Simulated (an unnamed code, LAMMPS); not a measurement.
# Ionic liquid ethylpyridinium Br- with water at 450 K (195 atoms): atom by atom

9 ethylpyridinium, 9 Br-, 8 H2O placed at random, at 1.42 g/cm³; overlaps pushed apart, then 10 ps at 700 K with Joung-Cheatham ions (J. Phys. Chem. B 112, 9020 (2008)); MMFF94 bonds, angles, torsions, charges and radii (Halgren, J. Comput. Chem. 17, 490 (1996)) in harmonic and 12-6 forms; SPC/E water (Berendsen, Grigera and Straatsma, J. Phys. Chem. 91, 6269 (1987)); charges of ions scaled by 0.8. Snapshot after 30 ps at 450 K and fixed volume.

This is the geometry as built. Method: Kohn-Sham DFT, PBE+D4, PAW (set soft_2), plane waves (unnamed code); cutoff 420 eV, Γ point, gaussian smearing of 0.05 eV; density 1.42 g/cm³.

Cell vectors (Å):

```
12.890 0.000 0.000
0.000 12.890 0.000
0.000 0.000 12.890
```

Positions (Å):

```
1 C 12.46 9.78 2.65
2 C 11.28 9.91 3.52
3 N 10.00 9.57 2.85
4 C 9.01 10.47 2.87
5 C 7.70 10.13 2.43
6 C 7.46 8.83 2.02
7 C 8.55 7.90 2.14
8 C 9.81 8.35 2.54
9 H 12.47 10.26 1.74
10 H 12.69 8.67 2.50
11 H 0.40 10.27 3.19
12 H 11.30 9.40 4.41
13 H 11.20 10.98 3.70
14 H 9.26 11.50 3.21
15 H 6.96 10.85 2.51
16 H 6.44 8.48 1.73
17 H 8.54 6.90 2.09
18 H 10.58 7.64 2.74
19 C 3.23 3.92 4.85
20 C 4.19 3.86 6.00
21 N 4.03 5.16 6.76
22 C 2.93 5.34 7.51
23 C 2.95 6.32 8.59
24 C 3.96 7.25 8.47
25 C 4.96 7.16 7.55
26 C 5.07 6.06 6.70
27 H 3.54 4.58 4.00
28 H 2.21 4.19 5.15
29 H 3.20 2.94 4.41
30 H 4.01 3.00 6.62
31 H 5.14 3.77 5.45
32 H 2.22 4.54 7.56
33 H 2.19 6.30 9.34
34 H 3.91 8.03 9.27
35 H 5.56 8.06 7.51
36 H 5.85 5.90 5.93
37 C 6.31 6.96 11.85
38 C 7.25 7.58 10.81
39 N 8.37 8.38 11.39
40 C 9.58 7.86 11.54
41 C 10.60 8.67 11.94
42 C 10.39 10.04 12.24
43 C 9.11 10.53 11.88
44 C 8.09 9.68 11.48
45 H 5.74 7.82 12.22
46 H 7.04 6.63 12.67
47 H 5.74 6.10 11.46
48 H 7.80 6.85 10.24
49 H 6.78 8.24 10.00
50 H 9.66 6.95 11.03
51 H 11.63 8.26 12.00
52 H 11.28 10.71 12.41
53 H 8.82 11.58 11.92
54 H 7.04 9.94 11.30
55 C 2.93 0.15 12.02
56 C 1.77 0.52 0.11
57 N 0.89 1.24 12.13
58 C 12.80 0.69 11.40
59 C 11.88 1.50 10.71
60 C 11.93 2.85 10.91
61 C 0.03 3.37 11.71
62 C 0.94 2.52 12.28
63 H 3.73 12.46 12.50
64 H 3.36 0.91 11.48
65 H 2.35 12.43 11.31
66 H 1.35 12.45 0.42
67 H 2.20 1.05 0.96
68 H 12.76 12.44 11.24
69 H 11.05 0.99 10.11
70 H 11.43 3.50 10.22
71 H 0.26 4.43 11.71
72 H 1.69 2.96 0.03
73 C 3.58 6.26 0.35
74 C 2.65 6.51 1.53
75 N 3.18 7.72 2.21
76 C 3.68 7.58 3.46
77 C 4.21 8.72 4.07
78 C 4.01 9.86 3.48
79 C 3.37 10.00 2.27
80 C 3.07 8.91 1.60
81 H 3.66 7.19 12.64
82 H 3.07 5.52 12.69
83 H 4.59 5.87 0.56
84 H 1.70 6.75 1.12
85 H 2.46 5.67 2.16
86 H 3.64 6.58 3.79
87 H 4.61 8.56 5.07
88 H 4.41 10.74 3.95
89 H 3.19 10.93 1.67
90 H 2.57 8.92 0.67
91 C 8.37 4.44 12.52
92 C 8.86 3.05 0.24
93 N 8.03 1.97 12.58
94 C 7.97 1.74 11.24
95 C 7.25 0.65 10.73
96 C 6.46 12.80 11.58
97 C 6.42 0.31 0.01
98 C 7.20 1.32 0.53
99 H 7.29 4.46 12.54
100 H 8.84 4.42 11.53
101 H 8.73 5.34 0.11
102 H 9.90 2.74 0.05
103 H 8.74 3.11 1.34
104 H 8.64 2.37 10.65
105 H 7.36 0.39 9.74
106 H 6.03 11.86 11.32
107 H 6.09 12.46 0.69
108 H 7.14 1.58 1.57
109 C 11.89 10.73 8.37
110 C 11.92 9.56 7.39
111 N 11.37 8.36 7.90
112 C 12.13 7.49 8.71
113 C 11.57 6.39 9.19
114 C 10.37 5.91 8.59
115 C 9.59 6.72 7.71
116 C 10.10 7.98 7.57
117 H 11.09 10.61 9.08
118 H 11.79 11.66 7.83
119 H 12.79 10.76 9.03
120 H 11.55 9.68 6.41
121 H 0.05 9.38 7.23
122 H 0.21 7.79 9.02
123 H 12.08 5.70 9.75
124 H 10.11 4.80 8.75
125 H 8.56 6.39 7.50
126 H 9.61 8.54 6.86
127 C 0.27 0.23 5.18
128 C 1.68 12.81 4.60
129 N 2.36 12.04 5.61
130 C 3.45 12.68 6.22
131 C 4.31 11.90 7.14
132 C 3.86 10.66 7.56
133 C 2.84 10.03 6.79
134 C 2.10 10.73 5.84
135 H 0.37 0.28 6.27
136 H 12.54 12.29 4.94
137 H 12.76 1.17 4.75
138 H 1.69 12.14 3.72
139 H 2.20 0.88 4.34
140 H 3.51 0.82 6.00
141 H 5.16 12.31 7.61
142 H 4.31 10.14 8.39
143 H 2.68 8.94 6.86
144 H 1.29 10.34 5.26
145 C 9.30 5.36 4.64
146 C 9.44 3.89 4.32
147 N 10.22 3.30 5.45
148 C 9.46 2.72 6.39
149 C 10.06 2.03 7.39
150 C 11.45 2.20 7.42
151 C 12.20 2.94 6.56
152 C 11.54 3.44 5.51
153 H 10.14 5.91 5.17
154 H 8.23 5.48 5.09
155 H 9.20 5.82 3.62
156 H 8.46 3.49 4.45
157 H 9.94 3.56 3.39
158 H 8.40 2.76 6.40
159 H 9.57 1.24 8.01
160 H 12.11 1.54 8.08
161 H 0.35 3.06 6.65
162 H 12.05 3.74 4.62
163 O 4.08 0.66 2.79
164 H 4.15 1.53 2.31
165 H 4.98 0.40 3.14
166 O 7.37 7.98 5.29
167 H 7.05 8.93 5.23
168 H 7.15 7.51 4.43
169 O 1.03 3.05 2.78
170 H 0.65 3.84 2.30
171 H 0.62 2.22 2.41
172 O 4.00 2.95 1.05
173 H 4.07 3.33 0.12
174 H 4.49 3.55 1.69
175 O 4.31 3.62 11.36
176 H 3.78 3.04 10.75
177 H 5.19 3.84 10.93
178 O 4.52 9.98 11.06
179 H 3.58 10.20 10.82
180 H 5.14 10.42 10.41
181 O 9.81 12.09 5.87
182 H 9.41 11.82 6.75
183 H 9.12 12.02 5.15
184 O 6.74 10.65 5.16
185 H 6.71 11.63 4.99
186 H 7.15 10.48 6.05
187 Br 1.59 9.27 10.87
188 Br 8.00 10.30 7.99
189 Br 6.92 0.87 4.68
190 Br 11.83 5.70 1.26
191 Br 0.52 7.11 5.17
192 Br 2.45 2.04 9.18
193 Br 11.17 0.45 1.89
194 Br 6.78 4.40 9.12
195 Br 6.13 4.89 2.75
```

Predict the forces and charges.

Columns: atom, q, fx, fy, fz (forces in eV/Å, q the Löwdin charge in e).

```
1 -0.45 1.95 -2.89 1.33
2 -0.17 -0.78 2.89 -1.99
3 0.12 0.73 3.01 1.56
4 0.04 -1.79 1.52 -0.54
5 -0.10 2.65 -0.77 0.24
6 -0.07 0.61 -1.78 0.18
7 -0.13 -0.08 4.89 0.21
8 0.02 -2.23 -3.15 -0.95
9 0.22 -0.70 1.16 -2.00
10 0.19 0.17 1.07 0.12
11 0.18 0.04 -0.51 0.02
12 0.22 0.32 -1.47 1.95
13 0.21 -0.30 0.33 0.44
14 0.23 -0.05 -0.86 -0.40
15 0.23 -1.23 1.25 0.03
16 0.21 0.84 0.25 0.18
17 0.24 -0.95 -4.18 -0.83
18 0.24 0.92 -0.67 -0.14
19 -0.43 -1.09 0.51 -0.81
20 -0.17 -0.30 1.30 -1.49
21 0.10 1.40 -0.65 -0.59
22 0.03 0.69 0.68 3.00
23 -0.08 0.49 -1.84 -3.62
24 -0.07 -1.66 0.59 2.99
25 -0.12 0.68 0.51 -1.20
26 0.03 -0.65 0.18 0.19
27 0.17 0.00 -0.34 0.88
28 0.18 0.11 -0.05 -0.11
29 0.21 -0.17 -0.83 -0.44
30 0.22 -0.03 -0.11 0.86
31 0.23 0.44 0.38 1.01
32 0.23 -0.26 -0.38 -0.35
33 0.23 -0.46 0.23 0.45
34 0.20 0.46 -0.20 -0.75
35 0.22 1.02 -0.22 -0.41
36 0.23 -0.52 0.03 0.70
37 -0.43 2.41 0.92 0.51
38 -0.16 -0.13 -0.11 -1.29
39 0.11 -2.49 0.39 -0.80
40 0.01 -0.01 0.71 -0.42
41 -0.09 1.85 0.77 1.05
42 -0.05 -0.27 -0.04 -1.69
43 -0.10 0.33 0.93 0.72
44 0.03 0.45 0.15 0.99
45 0.19 -0.58 -0.41 0.23
46 0.17 -1.37 0.11 -0.67
47 0.22 0.03 0.41 -0.03
48 0.21 -0.12 -0.98 -0.40
49 0.19 0.30 -0.63 1.08
50 0.23 0.54 -1.59 0.13
51 0.24 -0.52 0.07 0.00
52 0.22 -1.14 -0.58 0.27
53 0.22 0.51 -0.06 0.20
54 0.21 0.52 0.17 -0.01
55 -0.45 -1.62 -2.49 1.28
56 -0.17 2.85 -1.75 -1.01
57 0.14 -1.66 -1.25 1.35
58 0.03 -1.17 -2.22 -1.42
59 -0.09 -0.63 -2.37 0.41
60 -0.07 0.03 0.55 -1.25
61 -0.07 0.74 1.01 -0.55
62 0.05 -0.14 3.26 0.37
63 0.18 -0.20 -0.25 0.16
64 0.21 0.72 2.08 -0.90
65 0.19 0.91 -0.34 -0.31
66 0.21 -0.49 0.10 0.19
67 0.23 -0.66 0.57 0.03
68 0.21 0.40 1.87 0.60
69 0.19 1.35 0.75 0.73
70 0.19 -0.79 0.35 0.12
71 0.23 -0.37 0.00 0.44
72 0.24 0.66 -0.15 0.37
73 -0.45 0.12 0.76 0.32
74 -0.18 1.60 1.17 -1.21
75 0.11 -0.67 -1.77 0.83
76 0.06 -0.01 0.98 -1.19
77 -0.09 -0.07 -5.27 2.45
78 -0.08 0.33 5.34 -0.76
79 -0.11 0.58 2.46 -1.12
80 0.01 -1.10 -1.84 0.04
81 0.18 -0.14 -0.61 0.08
82 0.22 -0.44 -1.00 -1.31
83 0.19 -0.28 0.15 0.49
84 0.23 -1.19 0.50 -0.29
85 0.23 0.38 -0.55 1.07
86 0.24 0.23 -0.85 0.83
87 0.22 0.28 0.45 -0.28
88 0.22 0.06 0.44 0.26
89 0.22 0.37 -0.16 1.16
90 0.24 -0.46 -0.14 -1.48
91 -0.45 1.43 -1.76 -0.27
92 -0.16 0.31 1.59 0.21
93 0.11 -1.18 0.59 -0.17
94 0.02 0.83 -0.40 0.39
95 -0.11 0.15 1.50 1.55
96 -0.06 0.92 0.91 0.53
97 -0.11 0.45 -1.21 0.06
98 0.04 -0.26 -0.11 -0.39
99 0.20 -0.30 -0.06 -0.35
100 0.18 -0.76 0.44 -0.28
101 0.20 0.46 -0.21 0.67
102 0.22 -0.21 0.59 0.01
103 0.22 -0.17 -0.49 -0.16
104 0.22 -0.37 -0.21 -0.05
105 0.25 0.20 -0.44 -2.46
106 0.20 -0.63 -0.49 -0.37
107 0.22 -1.21 -0.21 1.09
108 0.26 0.41 0.16 0.35
109 -0.47 0.66 -0.02 0.45
110 -0.18 0.79 1.21 0.93
111 0.10 -0.70 -3.51 1.76
112 0.03 -0.87 3.31 -1.31
113 -0.15 -2.85 -1.78 -1.91
114 -0.04 -0.43 -0.99 -0.25
115 -0.10 0.74 -1.69 3.28
116 0.01 1.64 -0.47 -0.71
117 0.20 -0.99 0.14 0.25
118 0.20 -0.10 0.38 -0.10
119 0.19 -0.30 -0.15 -0.73
120 0.21 -0.97 0.75 -0.95
121 0.23 1.65 -0.66 -0.38
122 0.24 0.92 0.70 0.07
123 0.23 1.45 -1.22 1.54
124 0.19 -0.09 1.52 -0.05
125 0.24 0.50 0.34 -0.56
126 0.25 -1.03 2.07 -1.34
127 -0.44 1.00 0.66 -0.83
128 -0.15 -1.39 0.42 -0.07
129 0.09 3.29 1.31 1.21
130 0.03 0.30 -3.61 1.38
131 -0.07 -3.22 1.22 -1.40
132 -0.05 -0.57 -0.02 -1.57
133 -0.10 -0.33 -0.48 0.00
134 -0.01 0.91 0.24 0.74
135 0.18 -0.10 0.32 0.06
136 0.20 -1.13 -0.60 -0.14
137 0.20 0.11 -0.79 0.25
138 0.20 -0.32 0.63 -0.03
139 0.22 0.15 -0.92 0.25
140 0.24 0.58 0.81 -0.21
141 0.25 0.96 0.94 0.33
142 0.21 0.31 -0.26 -0.02
143 0.22 -0.35 0.71 0.23
144 0.22 -0.27 -0.66 -0.27
145 -0.42 -1.27 1.39 -1.26
146 -0.15 1.30 0.08 1.00
147 0.10 -1.68 0.27 -0.75
148 0.04 -0.17 -0.35 0.74
149 -0.10 1.88 -0.76 0.54
150 -0.06 0.94 -2.98 2.83
151 -0.10 -0.20 0.15 0.81
152 0.03 -0.46 0.38 -2.02
153 0.19 -0.95 -0.89 -0.43
154 0.17 1.92 0.27 -0.21
155 0.18 0.03 0.05 0.83
156 0.23 -0.64 -0.75 -0.67
157 0.22 -0.18 0.46 0.22
158 0.25 -0.87 0.20 -0.86
159 0.21 0.08 0.97 -0.33
160 0.19 -1.04 0.95 -0.31
161 0.24 1.39 -0.09 0.18
162 0.25 0.07 0.73 -0.45
163 -0.75 0.41 -0.10 -0.10
164 0.39 0.26 -0.78 0.19
165 0.36 -0.67 0.91 -0.21
166 -0.72 -0.30 -0.34 -0.61
167 0.38 0.19 -0.89 -0.65
168 0.38 0.16 0.88 1.00
169 -0.72 -0.41 -0.27 -0.40
170 0.38 -0.14 -1.00 0.26
171 0.38 -0.03 1.30 0.18
172 -0.74 -0.03 0.17 0.65
173 0.38 0.52 -0.20 0.31
174 0.35 -0.17 -0.11 -0.80
175 -0.70 0.29 0.05 -0.05
176 0.36 0.50 0.43 -0.19
177 0.37 -0.86 -0.38 -0.19
178 -0.71 1.34 0.61 -0.65
179 0.36 0.24 -0.28 0.01
180 0.36 -1.19 -0.48 0.58
181 -0.72 -0.13 -0.18 -0.13
182 0.36 -0.22 -0.06 -1.23
183 0.38 0.42 0.26 1.47
184 -0.74 -0.22 -0.50 0.01
185 0.34 0.23 -0.09 0.36
186 0.33 -0.18 0.83 -0.15
187 -0.69 -0.37 0.08 0.03
188 -0.62 -0.22 0.16 0.78
189 -0.64 -0.13 -0.09 -0.23
190 -0.74 0.02 -0.08 -0.09
191 -0.77 0.14 0.07 0.20
192 -0.72 -0.09 0.14 -0.51
193 -0.77 0.09 -0.05 -0.16
194 -0.71 0.24 -0.19 -0.01
195 -0.71 0.08 0.22 0.14
```

The force components of 1.1 eV/Å r.m.s. hold both thermal displacement and the mismatch between the potential that made the cell and DFT, above all in bond lengths inside molecules. The network of contacts between molecules at the start is that of the classical potential that made the cell, and needn't be the one that DFT or experiment would give. The density was typed from a rule of thumb and may lie off the real one at this temperature. Only the Γ point is sampled, in a cell whose shortest periodic width is 13 Å. The Löwdin charges lack the electrons that the projection spills, 0.034 e an atom on average.

The r.m.s. force component is 1.07 eV/Å; the longest force, 5.81 eV/Å, acts on C77.

The run (unnamed code, SCF and DOS, PBE+D4, H106C63Br9N9O8, 195 atoms, k-mesh 1×1×1, cutoff 420 eV) took 26 s on 8 threads of Arm Neoverse V2, shared host.

[Logs are printed without paths, hosts, clocks, repeated set-up lines and the standing remarks that a program may print on its own settings, such as how far it seeks lower states.]

[Hosts, paths, dates, database ids (printed as entryN), source tags and the programs' standing remarks are cut or masked in the printed files.]

[The MMFF94 radii named for the starting cell were scaled by 0.96; in molecules described by MMFF94, hydrogen bound to N, O or S took a small fixed 12-6 site in their place.]
